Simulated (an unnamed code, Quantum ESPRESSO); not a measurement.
# Li2O (Fm-3m): third-order response

Aim: Raman and infrared lines of Li2O (Fm-3m).

Calculated with Quantum ESPRESSO 8.0 development, patched; DFT LDA, scalar-relativistic, plane waves, PseudoDojo norm-conserving pseudopotentials.

**Measured values to reproduce.**

For Li2O, antifluorite (reference compound, spectrum in the supplementary information), “Metastable Cation-Disordered Niobium Tungsten Oxides as Li-ion Battery Anode Materials” (2023, arxiv:2306.08735) gives, by Raman spectroscopy: Raman mode (T2g) about 520 cm⁻¹ [reference compound quoted in passing for comparison; spectrum shown only in the …].

### 1. The starting structure

It takes space group Fm-3m (No. 225, cubic). Conventional cell: a = 4.610 Å, b = 4.610 Å, c = 4.610 Å, α = 90.00°, β = 90.00°, γ = 90.00°. Nearest to Li lie 4 O at 2.00 Å. Nearest to O lie 8 Li at 2.00 Å. Farther neighbours and most contacts between anions are not listed.

### 2. A first look

A cheap run with smearing and empty bands tells whether the crystal has a gap, which decides between fixed occupations and smearing later on.

Input file probe.in:

```
&control
   calculation = 'scf'
   prefix = 'x'
   outdir = './tmp'
   pseudo_dir = './pseudo'
   tprnfor = .true.
   tstress = .true.
   verbosity = 'high'
/
&system
   ibrav = 0
   nat = 3
   ntyp = 2
   ecutwfc = 84.0
   occupations = 'smearing'
   smearing = 'gaussian'
   degauss = 0.01
/
&electrons
   conv_thr = 1.0d-07
   mixing_beta = 0.7
   electron_maxstep = 100
/
ATOMIC_SPECIES
 Li      6.9400  Li.upf
 O      15.9990  O.upf
CELL_PARAMETERS angstrom
    -2.305000000    0.000000000    2.305000000
     0.000000000    2.305000000    2.305000000
    -2.305000000    2.305000000    0.000000000
ATOMIC_POSITIONS crystal
 Li     0.750000000   0.750000000   0.750000000
 Li     0.250000000   0.250000000   0.250000000
 O      0.000000000   0.000000000   0.000000000
K_POINTS automatic
 6 6 6 0 0 0
```

Command:

```
> OMP_NUM_THREADS=1 mpirun -n 2 pw.x -nk 2 -in probe.in > probe.out
```

Output:

```text
[banners, grids, parts of the stress and lines that vanish by symmetry left out]
Program PWSCF v.8.0dev
     Message from routine setup:
     using ibrav=0 with symmetry is DISCOURAGED, use correct ibrav instead
[...]
kinetic-energy cutoff     =      84.0000  Ry
     charge density cutoff     =     336.0000  Ry
     scf convergence threshold =      1.0E-07
[...]
Exchange-correlation= SLA-PW-NOGX-NOGC
                           (   1   4   0   0   0   0   0)
[...]
48 Sym. Ops., with inversion, found
[...]
(     0          1          0      )
                  (     0          0          1      )
[...]
(  0.0000000  1.0000000  0.0000000 )
                  (  0.0000000  0.0000000  1.0000000 )
[...]
(     1          0         -1      )
                  (     0          0         -1      )
[...]
(     0          1         -1      )
                  (     0          1          0      )
[...]
( -1.0000000  0.0000000  0.0000000 )
                  (  0.0000000  1.0000000  0.0000000 )
[...]
number of k points=    16  Gaussian smearing, width (Ry)=  0.0100
[...]
End of self-consistent calculation
[...]
the Fermi energy is     3.6563 ev
!    total energy              =     -61.75119427 Ry
[...]
convergence has been achieved in   7 iterations
[...]
atom    1 type  1   force =     0.00000000    0.00000000    0.00000000
     atom    2 type  1   force =     0.00000000    0.00000000    0.00000000
     atom    3 type  2   force =     0.00000000    0.00000000    0.00000000
[...]
Total force =     0.000000     Total SCF correction =     0.000000
[...]
total   stress  (Ry/bohr**3)                   (kbar)     P=      -63.88
[...]
XML data file, charge density, pseudopotentials, collected wavefunctions

   JOB DONE.
```

Wall time 2.5 s (2 MPI ranks of AMD EPYC 9R14 (Zen 4), shared host); 4.4 s of CPU time.

This step gave:

```yaml
volume_per_atom: 8.164 Å³
pressure: -6.388 GPa
gap_on_the_k_mesh: 4.840 eV
```

A gap of 4.8 eV opens on this mesh, so the crystal is taken as an insulator; the start stands at -6.4 GPa.

### 3. Relaxation

The relaxation runs at a cutoff a fifth above that of the response, since stress converges more slowly with the basis than frequencies do. Forces and stress are brought to rest with tight thresholds.

Input file relax.in:

```
&control
   calculation = 'vc-relax'
   prefix = 'x'
   outdir = './tmp'
   pseudo_dir = './pseudo'
   tprnfor = .true.
   tstress = .true.
   forc_conv_thr = 2.0d-05
   etot_conv_thr = 1.0d-07
   nstep = 40
/
&system
   ibrav = 0
   nat = 3
   ntyp = 2
   ecutwfc = 101
   occupations = 'fixed'
   nbnd = 8
/
&electrons
   conv_thr = 1.0d-11
   mixing_beta = 0.7
   electron_maxstep = 100
/
&ions
/
&cell
   press_conv_thr = 0.2
/
ATOMIC_SPECIES
 Li      6.9400  Li.upf
 O      15.9990  O.upf
CELL_PARAMETERS angstrom
    -2.305000000    0.000000000    2.305000000
     0.000000000    2.305000000    2.305000000
    -2.305000000    2.305000000    0.000000000
ATOMIC_POSITIONS crystal
 Li     0.750000000   0.750000000   0.750000000
 Li     0.250000000   0.250000000   0.250000000
 O      0.000000000   0.000000000   0.000000000
K_POINTS automatic
 8 8 8 0 0 0
```

Command:

```
> OMP_NUM_THREADS=1 mpirun -n 2 pw.x -nk 2 -in relax.in > relax.out
```

Output:

```text
[banners, grids, parts of the stress and lines that vanish by symmetry left out]
[banner, memory and clock lines left out]
Program PWSCF v.8.0dev

[...]
kinetic-energy cutoff     =     101.0000  Ry
     charge density cutoff     =     404.0000  Ry
     scf convergence threshold =      1.0E-11
[...]
energy convergence thresh.=      1.0E-07
     force convergence thresh. =      2.0E-05
     press convergence thresh. =      2.0E-01
     Exchange-correlation= SLA-PW-NOGX-NOGC
                           (   1   4   0   0   0   0   0)
[...]
48 Sym. Ops., with inversion, found
[...]
number of k points=    29
[...]
End of self-consistent calculation
[...]
highest occupied, lowest unoccupied level (ev):     2.4691    7.3098
!    total energy              =     -61.75122325 Ry
[...]
convergence has been achieved in  11 iterations
[...]
atom    1 type  1   force =    -0.00000000   -0.00000000    0.00000000
     atom    2 type  1   force =    -0.00000000   -0.00000000   -0.00000000
     atom    3 type  2   force =     0.00000000    0.00000000   -0.00000000
     Total force =     0.000000     Total SCF correction =     0.000000
[...]
total   stress  (Ry/bohr**3)                   (kbar)     P=      -63.35
[...]
number of bfgs steps    =   0
[...]
CELL_PARAMETERS (angstrom)
[...]
ATOMIC_POSITIONS (crystal)
Li               0.7500000000        0.7500000000        0.7500000000
Li               0.2500000000        0.2500000000        0.2500000000
O               -0.0000000000       -0.0000000000        0.0000000000
[...]
New effective cutoffs (rho, wfc):  412.50  103.19
[...]
End of self-consistent calculation
[...]
highest occupied, lowest unoccupied level (ev):     2.6910    7.5915
!    total energy              =     -61.75308246 Ry
[...]
convergence has been achieved in   6 iterations
[...]
atom    1 type  1   force =     0.00000000    0.00000000    0.00000000
     atom    2 type  1   force =     0.00000000    0.00000000    0.00000000
     atom    3 type  2   force =     0.00000000    0.00000000    0.00000000
     Total force =     0.000000     Total SCF correction =     0.000000
[...]
total   stress  (Ry/bohr**3)                   (kbar)     P=      -39.55
[...]
number of bfgs steps    =   1
[...]
CELL_PARAMETERS (angstrom)
[...]
ATOMIC_POSITIONS (crystal)
Li               0.7500000000        0.7500000000        0.7500000000
[...]
New effective cutoffs (rho, wfc):  426.31  106.65
[...]
End of self-consistent calculation
[...]
highest occupied, lowest unoccupied level (ev):     3.0449    8.0351
!    total energy              =     -61.75407927 Ry
[...]
convergence has been achieved in   8 iterations
[...]
atom    1 type  1   force =    -0.00000000   -0.00000000    0.00000000
     atom    2 type  1   force =     0.00000000    0.00000000   -0.00000000
     atom    3 type  2   force =     0.00000000    0.00000000    0.00000000
     Total force =     0.000000     Total SCF correction =     0.000000
[...]
total   stress  (Ry/bohr**3)                   (kbar)     P=        3.29
[...]
number of bfgs steps    =   2
[...]
CELL_PARAMETERS (angstrom)
[...]
ATOMIC_POSITIONS (crystal)
[...]
New effective cutoffs (rho, wfc):  425.25  106.38
[...]
End of self-consistent calculation
[...]
highest occupied, lowest unoccupied level (ev):     3.0177    8.0012
!    total energy              =     -61.75408512 Ry
[...]
convergence has been achieved in   5 iterations
[...]
atom    1 type  1   force =     0.00000000    0.00000000   -0.00000000
     atom    2 type  1   force =    -0.00000000    0.00000000    0.00000000
     atom    3 type  2   force =     0.00000000    0.00000000    0.00000000
     Total force =     0.000000     Total SCF correction =     0.000000
[...]
total   stress  (Ry/bohr**3)                   (kbar)     P=       -0.23
[...]
number of bfgs steps    =   3
[...]
CELL_PARAMETERS (angstrom)
[...]
ATOMIC_POSITIONS (crystal)
[...]
New effective cutoffs (rho, wfc):  425.32  106.40
[...]
End of self-consistent calculation
[...]
highest occupied, lowest unoccupied level (ev):     3.0195    8.0034
!    total energy              =     -61.75408515 Ry
[...]
convergence has been achieved in   4 iterations
[...]
atom    1 type  1   force =     0.00000000    0.00000000    0.00000000
     atom    2 type  1   force =    -0.00000000   -0.00000000   -0.00000000
     atom    3 type  2   force =    -0.00000000   -0.00000000    0.00000000
     Total force =     0.000000     Total SCF correction =     0.000000
[...]
total   stress  (Ry/bohr**3)                   (kbar)     P=       -0.00
[...]
bfgs converged in   5 scf cycles and   4 bfgs steps
[...]
End of BFGS Geometry Optimization
     Final enthalpy           =     -61.7540851516 Ry
     File ./tmp/x.bfgs deleted, as requested
[...]
CELL_PARAMETERS (angstrom)
[...]
ATOMIC_POSITIONS (crystal)
[...]
Li               0.2500000000        0.2500000000        0.2500000000
O               -0.0000000000       -0.0000000000        0.0000000000
[...]
Final scf calculation at the relaxed structure.
[...]
kinetic-energy cutoff     =     101.0000  Ry
     charge density cutoff     =     404.0000  Ry
     scf convergence threshold =      1.0E-13
[...]
press convergence thresh. =      2.0E-01
     Exchange-correlation= SLA-PW-NOGX-NOGC
                           (   1   4   0   0   0   0   0)
[...]
48 Sym. Ops., with inversion, found
[...]
number of k points=    29
[...]
End of self-consistent calculation
[...]
highest occupied, lowest unoccupied level (ev):     3.0195    8.0034
!    total energy              =     -61.75408279 Ry
[...]
convergence has been achieved in  13 iterations
[...]
atom    1 type  1   force =    -0.00000000    0.00000000   -0.00000000
     atom    2 type  1   force =     0.00000000    0.00000000    0.00000000
     atom    3 type  2   force =     0.00000000    0.00000000   -0.00000000
     Total force =     0.000000     Total SCF correction =     0.000000
[...]
total   stress  (Ry/bohr**3)                   (kbar)     P=       -0.01
[...]
XML data file, charge density, pseudopotentials, collected wavefunctions
```

The job ended after 16 s (2 MPI ranks; 32 s of CPU time).

The steps of the relaxation:

```
step  energy less that of the first step (eV)  largest force (eV/Å)  pressure (GPa)  volume (Å³)
   1                                   0.0000                0.0000           -6.33        24.49
   2                                  -0.0253                0.0000           -3.95        23.71
   3                                  -0.0389                0.0000            0.33        22.57
   4                                  -0.0389                0.0000           -0.02        22.65
   5                                  -0.0389                0.0000            0.00        22.65
   6                                  -0.0389                0.0000            0.00        22.65
```

```
conventional cell, symmetrised  before  after  change
                         a (Å)   4.610  4.491  -2.6 %
                         b (Å)   4.610  4.491  -2.6 %
                         c (Å)   4.610  4.491  -2.6 %
              volume (Å³/atom)    8.16   7.55  -7.5 %
```

Final coordinates:

```cif
data_structure
_symmetry_space_group_name_H-M 'P 1'
_symmetry_Int_Tables_number 1
_cell_length_a 3.1757
_cell_length_b 3.1757
_cell_length_c 3.1757
_cell_angle_alpha 60.000
_cell_angle_beta 60.000
_cell_angle_gamma 60.000
_cell_volume 22.65
loop_
_atom_site_label
_atom_site_type_symbol
_atom_site_fract_x
_atom_site_fract_y
_atom_site_fract_z
_atom_site_occupancy
Li1 Li 0.75000 0.75000 0.75000 1
Li2 Li 0.25000 0.25000 0.25000 1
O3 O 0.00000 0.00000 0.00000 1
```

The last row of the table of steps is pw.x's closing run on a basis chosen anew for the final cell, so its energy can jump.

Read from the output:

* volume per atom: 7.549 Å³
* pressure: -0.001 GPa
* gap on the k-mesh: 4.984 eV

The volume changes by -7.5 % from the cell with which this run began.

### 4. Ground state

The response is built on this ground state, so it is converged far tighter than an energy would need. With a gap, occupations are fixed, which also allows the response to an electric field.

Input file scf.in:

```
&control
   calculation = 'scf'
   prefix = 'x'
   outdir = './tmp'
   pseudo_dir = './pseudo'
   tprnfor = .true.
   tstress = .true.
/
&system
   ibrav = 0
   nat = 3
   ntyp = 2
   ecutwfc = 84.0
   occupations = 'fixed'
   nbnd = 8
/
&electrons
   conv_thr = 1.0d-12
   mixing_beta = 0.7
   electron_maxstep = 100
/
ATOMIC_SPECIES
 Li      6.9400  Li.upf
 O      15.9990  O.upf
CELL_PARAMETERS angstrom
    -2.245547871    0.000000000    2.245547871
     0.000000000    2.245547871    2.245547871
    -2.245547871    2.245547871    0.000000000
ATOMIC_POSITIONS crystal
 Li     0.750000000   0.750000000   0.750000000
 Li     0.250000000   0.250000000   0.250000000
 O      0.000000000   0.000000000   0.000000000
K_POINTS automatic
 8 8 8 0 0 0
```

Command:

```
> OMP_NUM_THREADS=1 mpirun -n 2 pw.x -nk 2 -in scf.in > scf.out
```

Output:

```text
[banners, grids, parts of the stress and lines that vanish by symmetry left out]
[banner, memory and clock lines left out]
Program PWSCF v.8.0dev

[...]
kinetic-energy cutoff     =      84.0000  Ry
     charge density cutoff     =     336.0000  Ry
     scf convergence threshold =      1.0E-12
[...]
Exchange-correlation= SLA-PW-NOGX-NOGC
                           (   1   4   0   0   0   0   0)
[...]
48 Sym. Ops., with inversion, found
[...]
number of k points=    29
[...]
End of self-consistent calculation
[...]
highest occupied, lowest unoccupied level (ev):     3.0195    8.0034
!    total energy              =     -61.75405748 Ry
[...]
convergence has been achieved in  13 iterations
[...]
atom    1 type  1   force =     0.00000000    0.00000000    0.00000000
     atom    2 type  1   force =    -0.00000000   -0.00000000   -0.00000000
     atom    3 type  2   force =     0.00000000    0.00000000   -0.00000000
     Total force =     0.000000     Total SCF correction =     0.000000
[...]
total   stress  (Ry/bohr**3)                   (kbar)     P=       -0.32
[...]
XML data file, charge density, pseudopotentials, collected wavefunctions
```

It took 4 s on 2 MPI ranks; 7.6 s of CPU time.

This step gave:

```yaml
pressure: -0.032 GPa
```

The cell stands at -0.032 GPa, close enough for phonons.

(Part 1 of 3 ends here.)

[Host names and launcher messages were left out of these logs when they were recorded.]

[Logs are printed without paths, hosts, clocks, repeated set-up lines and the standing remarks that a program may print on its own settings, such as how far it seeks lower states.]

[Hosts, paths, dates, database ids (printed as entryN), source tags and the programs' standing remarks are cut or masked in the printed files.]
